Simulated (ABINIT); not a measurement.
# TaAgO3 (R3c): changed settings of a GW run in ABINIT, part 2 of 3

A base run on TaAgO3 (R3c), then changed inputs.

ABINIT 10.8.3; LDA and many-body steps on it, plane waves. Known limits of the many-body steps: not at the basis limit; d shell near the gap, gap tends to lie low; no spin-orbit coupling; coarse k mesh.

So far. Step 3 (Base): The gap on the mesh goes from 2.02 eV to 3.60 eV, a correction of +1.57 eV. Step 5 (No symmetry in the self-energy): Against G0W0 in ABINIT (2×2×2 mesh, 117 bands, screening to 87.1 eV, Godby-Needs plasmon pole), the gap moves by +0.000 eV.

## (6) Smaller part of the screening matrix

Level of this step: G0W0 on LDA, plane waves, norm-conserving pseudopotentials (ABINIT).

run.abi reads:

```
acell 3*1.0 Angstrom
rprim 
  2.764050000011 1.595825011582 4.571966666692
  -2.764050000011 1.595825011582 4.571966666692
  -0.000000000000 -3.191650023098 4.571966666716
ntypat 3
znucl 73 47 8
natom 10
typat 1 1 2 2 3 3 3 3 3 3
xred 
  -0.000000000000 -0.000000000000 0.000000000000
  0.500000000000 0.500000000000 0.500000000000
  0.249200000000 0.249200000000 0.249200000000
  0.749200000000 0.749200000000 0.749200000000
  0.810800000000 0.700900000000 0.241300000000
  0.241300000000 0.810800000000 0.700900000000
  0.700900000000 0.241300000000 0.810800000000
  0.741300000000 0.200900000000 0.310800000000
  0.200900000000 0.310800000000 0.741300000000
  0.310800000000 0.741300000000 0.200900000000
pp_dirpath "pseudos"
pseudos "Ta.upf, Ag.upf, O.upf"
ecut 39
ngkpt 2 2 2
nshiftk 1
shiftk 0 0 0
kptopt 1
chksymbreak 0
istwfk *1
occopt 1
irdwfk 1
optdriver 4
nband 117
gwcalctyp 0
ecutsigx 39
symsigma 1
nkptgw 3
kptgw 
  0.5000000000 0.0000000000 0.0000000000
  0.5000000000 0.5000000000 0.0000000000
  0.0000000000 0.0000000000 0.0000000000
bdgw 
  49 52
  49 52
  49 53
ecuteps 0.8
irdscr 1
ppmodel 1
indata_prefix "in"
outdata_prefix "out"
tmpdata_prefix "tmp"
```

On the command line:

```bash
OMP_NUM_THREADS=1 mpirun -n 4 abinit run.abi > log
```

What it wrote:

```text
.Version 10.8.3 of ABINIT. v10.8.2 released Aug 2026.

 Symmetries : space group R3 c (#161); Bravais hR (rhombohedral)
[... echo of the input left out ...]
== DATASET  1 ==================================================================
-   mpi_nproc: 4, omp_nthreads: 1 (-1 if OMP is not activated)

--- !DatasetInfo
iteration_state: {dtset: 1, }
dimensions: {natom: 10, nkpt: 4, mband: 117, nsppol: 1, nspinor: 1, nspden: 1, mpw: 9516, }
cutoff_energies: {ecut:  39.0, pawecutdg:  -1.0, }
electrons: {nelect:   1.00000000E+02, charge:   0.00000000E+00, occopt:   1.00000000E+00, tsmear:   1.00000000E-02, }

 SIGMA: Calculation of the GW corrections

 Based on a program developped by R.W. Godby, V. Olevano, G. Onida, and L. Reining.
 Incorporated in ABINIT by V. Olevano, G.-M. Rignanese, and M. Torrent.
.Using double precision arithmetic ; gwpc =  8

[... cell and pseudopotentials left out ...]
--------------------------------------------------------------------------------

 ==== K-mesh for the wavefunctions ====
 Number of points in the irreducible wedge :     4
[... list of points left out ...]
 Together with  6 symmetry operations and time-reversal symmetry
 yields     8 points in the full Brillouin Zone.

 ==== Q-mesh for screening function ====
 Number of points in the irreducible wedge :     4
[... list of points left out ...]
 Together with  6 symmetry operations and time-reversal symmetry
 yields     8 points in the full Brillouin Zone.

 vcoul_init : cutoff-mode = AUXILIARY_FUNCTION
 q-points for optical limit:   1
     1)      0.000010    0.000020    0.000030
 setmesh: FFT mesh size selected  =    60x   60x   60
          total number of points  =       216000

 Number of electrons calculated from density =  100.0000; Expected =  100.0000
[...]
number of plane-waves for wavefunctions          9481
 number of bands                                   117
 number of q-points in IBZ                           4
 number of frequencies                               2
 number of real frequencies                          1
 number of imag frequencies                          1

 matrix elements of self-energy operator (all in [eV])

 Perturbative Calculation

--- !SelfEnergy_ee
iteration_state: {dtset: 1, }
kpoint     : [   0.500,    0.000,    0.000, ]
spin       : 1
KS_gap     :    3.530
QP_gap     :    6.640
Delta_QP_KS:    3.110
data: !SigmaeeData |
     Band     E0 <VxcDFT>   SigX SigC(E0)      Z dSigC/dE  Sig(E)    E-E0       E
       49   6.534 -23.117 -28.374   4.066   0.843  -0.186 -24.120  -1.003   5.531
       50   6.534 -23.117 -28.374   4.066   0.843  -0.186 -24.120  -1.003   5.531
       51  10.064 -14.959  -8.638  -3.829   0.846  -0.183 -12.852   2.107  12.171
[...]
--- !SelfEnergy_ee
iteration_state: {dtset: 1, }
kpoint     : [   0.500,    0.500,    0.000, ]
spin       : 1
KS_gap     :    2.048
QP_gap     :    5.255
Delta_QP_KS:    3.207
data: !SigmaeeData |
     Band     E0 <VxcDFT>   SigX SigC(E0)      Z dSigC/dE  Sig(E)    E-E0       E
[...]
--- !SelfEnergy_ee
iteration_state: {dtset: 1, }
kpoint     : [   0.000,    0.000,    0.000, ]
spin       : 1
KS_gap     :    2.209
QP_gap     :    4.622
Delta_QP_KS:    2.414
data: !SigmaeeData |
     Band     E0 <VxcDFT>   SigX SigC(E0)      Z dSigC/dE  Sig(E)    E-E0       E
[...]
52   8.757 -16.211 -10.392  -3.393   0.847  -0.181 -14.157   2.054  10.811
       53   8.757 -16.211 -10.392  -3.393   0.847  -0.181 -14.157   2.054  10.811

== END DATASET(S) ==============================================================
================================================================================

 -outvars: echo values of variables after computation  --------
           etotal      0.0000000000E+00
            nband         117
             nkpt           4
          spgroup         161
 [... the other variables as echoed above ...]

 Calculation completed.
```

Elapsed: 8.2 s, on 4 MPI ranks of Intel Xeon 6975P-C (Granite Rapids), shared host; peak memory 1.4 GiB; 32 s of CPU time.

Numbers from this step:

```yaml
g0w0_gap_on_the_points_computed: 4.622 eV
starting_gap_on_the_mesh: 2.024 eV
k_of_the_valence_top: 0, 0, 0
k_of_the_conduction_bottom: 0, 0, 0
z_at_the_valence_top: 0.839
z_at_the_conduction_bottom: 0.852
least_direct_g0w0_gap_on_the_computed_points: 4.622 eV
```

## (7) Scissors in G

Changes to run.abi since step 6:

```diff
@@ -45,5 +45,6 @@
   49 53
-ecuteps 0.8
+ecuteps 3.2
 irdscr 1
 ppmodel 1
+mbpt_sciss 0.5 eV
 indata_prefix "in"
```

What it wrote:

```text
.Version 10.8.3 of ABINIT. v10.8.2 released Aug 2026.

 Symmetries : space group R3 c (#161); Bravais hR (rhombohedral)
[... echo of the input left out ...]
== DATASET  1 ==================================================================
-   mpi_nproc: 4, omp_nthreads: 1 (-1 if OMP is not activated)

--- !DatasetInfo
iteration_state: {dtset: 1, }
dimensions: {natom: 10, nkpt: 4, mband: 117, nsppol: 1, nspinor: 1, nspden: 1, mpw: 9516, }
cutoff_energies: {ecut:  39.0, pawecutdg:  -1.0, }
electrons: {nelect:   1.00000000E+02, charge:   0.00000000E+00, occopt:   1.00000000E+00, tsmear:   1.00000000E-02, }

 SIGMA: Calculation of the GW corrections

 Based on a program developped by R.W. Godby, V. Olevano, G. Onida, and L. Reining.
 Incorporated in ABINIT by V. Olevano, G.-M. Rignanese, and M. Torrent.
.Using double precision arithmetic ; gwpc =  8

[... cell and pseudopotentials left out ...]
--------------------------------------------------------------------------------

 ==== K-mesh for the wavefunctions ====
 Number of points in the irreducible wedge :     4
[... list of points left out ...]
 Together with  6 symmetry operations and time-reversal symmetry
 yields     8 points in the full Brillouin Zone.

 ==== Q-mesh for screening function ====
 Number of points in the irreducible wedge :     4
[... list of points left out ...]
 Together with  6 symmetry operations and time-reversal symmetry
 yields     8 points in the full Brillouin Zone.

 vcoul_init : cutoff-mode = AUXILIARY_FUNCTION
 q-points for optical limit:   1
     1)      0.000010    0.000020    0.000030
 setmesh: FFT mesh size selected  =    60x   60x   60
          total number of points  =       216000

 Number of electrons calculated from density =  100.0000; Expected =  100.0000
[...]
number of plane-waves for wavefunctions          9481
 number of bands                                   117
 number of q-points in IBZ                           4
 number of frequencies                               2
 number of real frequencies                          1
 number of imag frequencies                          1

 matrix elements of self-energy operator (all in [eV])

 Perturbative Calculation

--- !SelfEnergy_ee
iteration_state: {dtset: 1, }
kpoint     : [   0.500,    0.000,    0.000, ]
spin       : 1
KS_gap     :    3.530
QP_gap     :    5.533
Delta_QP_KS:    2.002
data: !SigmaeeData |
     Band     E0 <VxcDFT>   SigX SigC(E0)      Z dSigC/dE  Sig(E)    E-E0       E
       49   6.534 -23.117 -28.374   5.341   0.797  -0.255 -23.050   0.067   6.601
       50   6.534 -23.117 -28.374   5.341   0.797  -0.255 -23.050   0.067   6.601
       51  10.064 -14.959  -8.638  -3.934   0.832  -0.202 -12.889   2.069  12.134
[...]
--- !SelfEnergy_ee
iteration_state: {dtset: 1, }
kpoint     : [   0.500,    0.500,    0.000, ]
spin       : 1
KS_gap     :    2.048
QP_gap     :    4.116
Delta_QP_KS:    2.068
data: !SigmaeeData |
     Band     E0 <VxcDFT>   SigX SigC(E0)      Z dSigC/dE  Sig(E)    E-E0       E
[...]
--- !SelfEnergy_ee
iteration_state: {dtset: 1, }
kpoint     : [   0.000,    0.000,    0.000, ]
spin       : 1
KS_gap     :    2.209
QP_gap     :    3.652
Delta_QP_KS:    1.444
data: !SigmaeeData |
     Band     E0 <VxcDFT>   SigX SigC(E0)      Z dSigC/dE  Sig(E)    E-E0       E
[...]
52   8.757 -16.211 -10.392  -3.460   0.833  -0.201 -14.163   2.048  10.805
       53   8.757 -16.211 -10.392  -3.460   0.833  -0.201 -14.163   2.048  10.805

== END DATASET(S) ==============================================================
================================================================================

 -outvars: echo values of variables after computation  --------
           etotal      0.0000000000E+00
            nband         117
             nkpt           4
          spgroup         161
 [... the other variables as echoed above ...]

 Calculation completed.
```

It took 13 s on 4 MPI ranks; peak memory 1.5 GiB; 51 s of CPU time.

Numbers from this step:

- G0W0 gap on the points computed: 3.652 eV
- starting gap on the mesh: 2.024 eV
- k of the valence top: 0, 0, 0
- k of the conduction bottom: 0, 0, 0
- Z at the valence top: 0.786
- Z at the conduction bottom: 0.837
- least direct G0W0 gap on the computed points: 3.652 eV

## (8) Exchange cutoff

Changes to run.abi since step 7:

```diff
@@ -34,3 +34,3 @@
 gwcalctyp 0
-ecutsigx 39
+ecutsigx 5.8
 symsigma 1
@@ -48,3 +48,2 @@
 ppmodel 1
-mbpt_sciss 0.5 eV
 indata_prefix "in"
```

What it wrote:

```text
.Version 10.8.3 of ABINIT. v10.8.2 released Aug 2026.

 Symmetries : space group R3 c (#161); Bravais hR (rhombohedral)
[... echo of the input left out ...]
== DATASET  1 ==================================================================
-   mpi_nproc: 4, omp_nthreads: 1 (-1 if OMP is not activated)

--- !DatasetInfo
iteration_state: {dtset: 1, }
dimensions: {natom: 10, nkpt: 4, mband: 117, nsppol: 1, nspinor: 1, nspden: 1, mpw: 9516, }
cutoff_energies: {ecut:  39.0, pawecutdg:  -1.0, }
electrons: {nelect:   1.00000000E+02, charge:   0.00000000E+00, occopt:   1.00000000E+00, tsmear:   1.00000000E-02, }

 SIGMA: Calculation of the GW corrections

 Based on a program developped by R.W. Godby, V. Olevano, G. Onida, and L. Reining.
 Incorporated in ABINIT by V. Olevano, G.-M. Rignanese, and M. Torrent.
.Using double precision arithmetic ; gwpc =  8

[... cell and pseudopotentials left out ...]
--------------------------------------------------------------------------------

 ==== K-mesh for the wavefunctions ====
 Number of points in the irreducible wedge :     4
[... list of points left out ...]
 Together with  6 symmetry operations and time-reversal symmetry
 yields     8 points in the full Brillouin Zone.

 ==== Q-mesh for screening function ====
 Number of points in the irreducible wedge :     4
[... list of points left out ...]
 Together with  6 symmetry operations and time-reversal symmetry
 yields     8 points in the full Brillouin Zone.

 vcoul_init : cutoff-mode = AUXILIARY_FUNCTION
 q-points for optical limit:   1
     1)      0.000010    0.000020    0.000030
 setmesh: FFT mesh size selected  =    48x   48x   48
          total number of points  =       110592

 Number of electrons calculated from density =  100.0000; Expected =  100.0000
[...]
number of plane-waves for wavefunctions          9481
 number of bands                                   117
 number of q-points in IBZ                           4
 number of frequencies                               2
 number of real frequencies                          1
 number of imag frequencies                          1

 matrix elements of self-energy operator (all in [eV])

 Perturbative Calculation

--- !SelfEnergy_ee
iteration_state: {dtset: 1, }
kpoint     : [   0.500,    0.000,    0.000, ]
spin       : 1
KS_gap     :    3.530
QP_gap     :    3.611
Delta_QP_KS:    0.080
data: !SigmaeeData |
     Band     E0 <VxcDFT>   SigX SigC(E0)      Z dSigC/dE  Sig(E)    E-E0       E
       49   6.534 -23.117 -25.281   5.328   0.797  -0.255 -20.597   2.521   9.055
       50   6.534 -23.117 -25.281   5.328   0.797  -0.255 -20.597   2.521   9.055
       51  10.064 -14.959  -7.909  -3.922   0.832  -0.202 -12.357   2.601  12.665
[...]
--- !SelfEnergy_ee
iteration_state: {dtset: 1, }
kpoint     : [   0.500,    0.500,    0.000, ]
spin       : 1
KS_gap     :    2.048
QP_gap     :    2.014
Delta_QP_KS:   -0.034
data: !SigmaeeData |
     Band     E0 <VxcDFT>   SigX SigC(E0)      Z dSigC/dE  Sig(E)    E-E0       E
[...]
--- !SelfEnergy_ee
iteration_state: {dtset: 1, }
kpoint     : [   0.000,    0.000,    0.000, ]
spin       : 1
KS_gap     :    2.209
QP_gap     :    2.619
Delta_QP_KS:    0.411
data: !SigmaeeData |
     Band     E0 <VxcDFT>   SigX SigC(E0)      Z dSigC/dE  Sig(E)    E-E0       E
[...]
52   8.757 -16.211  -9.517  -3.444   0.832  -0.202 -13.506   2.705  11.462
       53   8.757 -16.211  -9.517  -3.444   0.832  -0.202 -13.506   2.705  11.462

== END DATASET(S) ==============================================================
================================================================================

 -outvars: echo values of variables after computation  --------
           etotal      0.0000000000E+00
            nband         117
             nkpt           4
          spgroup         161
 [... the other variables as echoed above ...]

 Calculation completed.
```

Wall time 12 s (4 MPI ranks); peak memory 1.2 GiB.

This step gave:

```yaml
g0w0_gap_on_the_points_computed: 1.967 eV
starting_gap_on_the_mesh: 2.024 eV
k_of_the_valence_top: 0.5, 0.5, 0
k_of_the_conduction_bottom: 0, 0, 0
z_at_the_valence_top: 0.798
z_at_the_conduction_bottom: 0.836
least_direct_g0w0_gap_on_the_computed_points: 2.014 eV
```

## (9) Another k mesh than the file's

Changes to run.abi since step 8:

```diff
@@ -23,3 +23,3 @@
 ecut 39
-ngkpt 2 2 2
+ngkpt 3 3 3
 nshiftk 1
@@ -34,3 +34,3 @@
 gwcalctyp 0
-ecutsigx 5.8
+ecutsigx 39
 symsigma 1
```

What it wrote:

```text
.Version 10.8.3 of ABINIT. v10.8.2 released Aug 2026.

 Symmetries : space group R3 c (#161); Bravais hR (rhombohedral)
================================================================================
 Values of the parameters that define the memory need of the present run
     intxc =       0    ionmov =       0      iscf =       7    lmnmax =       8
     lnmax =       8     mgfft =      60  mpssoang =       4    mqgrid =    3001
     natom =      10  nloc_mem =       1    nspden =       1   nspinor =       1
    nsppol =       1      nsym =       6    n1xccc =    2501    ntypat =       3
    occopt =       1   xclevel =       1
-    mband =         117        mffmem =           1         mkmem =           2
       mpw =        9519          nfft =      216000          nkpt =           6
================================================================================
  Rough estimation (10% accuracy) of disk space for files :
================================================================================

--------------------------------------------------------------------------------
------------- Echo of variables that govern the present computation ------------
--------------------------------------------------------------------------------
 -outvars: echo values of preprocessed input variables --------
            acell      1.8897261259E+00  1.8897261259E+00  1.8897261259E+00 Bohr

             bdgw          49      52      49      52      49      53
      chksymbreak           0
             ecut      3.90000000E+01 Hartree
          ecuteps      3.20000000E+00 Hartree
         ecutsigx      3.90000000E+01 Hartree
          ecutwfn      3.90000000E+01 Hartree
-          fftalg         312
           irdscr           1
           irdwfk           1

[...]
Unit cell volume ucvol=  8.1654866E+02 bohr^3
 Angles (23,13,12)=  5.94348581E+01  5.94348581E+01  5.94348581E+01 degrees

--- Pseudopotential description ------------------------------------------------
- Ta Generated using ONCVPSP code by D. R. Hamann
- 73.00000  13.00000  180309                  znucl, zion, pspdat
12 -1012 3 -1 1432                            pspcod,pspxc,lmax,lloc,mmax
     nproj     2     2     2     2
  pspatm : epsatm=   21.65286212
         --- l  ekb(1:nproj) -->
[...]
pspatm: atomic psp has been read  and splines computed

- Ag Generated using ONCVPSP code by D. R. Hamann
- 47.00000  19.00000  180309                  znucl, zion, pspdat
12 -1012 2 -1 1484                            pspcod,pspxc,lmax,lloc,mmax
     nproj     2     2     2     0
  pspatm : epsatm=   27.75151743
         --- l  ekb(1:nproj) -->
[...]
pspatm: atomic psp has been read  and splines computed

- O Generated using ONCVPSP code by D. R. Hamann
-  8.00000   6.00000  201201                  znucl, zion, pspdat
12 -1012 2 -1 926                             pspcod,pspxc,lmax,lloc,mmax
     nproj     2     2     1     0
  pspatm : epsatm=    6.27558587
         --- l  ekb(1:nproj) -->
             0    6.026028    0.816167
             1   -4.798959   -1.172522
             2   -1.033686
 pspatm: atomic psp has been read  and splines computed

   1.36462274E+04                                ecore*ucvol(ha*bohr**3)
--------------------------------------------------------------------------------

--- !ERROR
message: |
    Cannot continue, basic dimensions/parameters reported in the header do not agree with input file.
    Check consistency between the content of the WFK external file and the input file.

--- !ERROR
message: |
    Cannot continue, basic dimensions/parameters reported in the header do not agree with input file.
    Check consistency between the content of the WFK external file and the input file.

--- from the log ---
Cannot continue, basic dimensions/parameters reported in the header do not agree with input file.
    Check consistency between the content of the WFK external file and the input file.
```

The job ended after 3 s (4 MPI ranks; peak memory 0.07 GiB).

The run stopped with an error after 3 s.

The program's words: Cannot continue, basic dimensions/parameters reported in the header do not agree with input file. Check consistency between the content of the WFK external file and the input file.

The fault put into this input: another k mesh than the file's.

[end of part 2 of 3]

[Paths, hosts, dates, memory and timing lines, banners, echoed tables and standing remarks are left out of the program output.]

[Logs are printed without paths, hosts, clocks, repeated set-up lines and the standing remarks that a program may print on its own settings, such as how far it seeks lower states.]

[Runs of the session that timed out or met a known fault of the program may be left out.]

[Hosts, paths, dates, database ids (printed as entryN), source tags and the programs' standing remarks are cut or masked in the printed files.]

[G0W0 gaps are taken among the corrected bands and points alone; a level outside them can change the order at an edge.]

[Where the unnamed code stands beside ABINIT at settings called matched, ABINIT's density can come from a denser mesh and the files from another edition; pairs whose starting gaps differed by over 0.03 eV were left out, so agreement reads better than it is.]
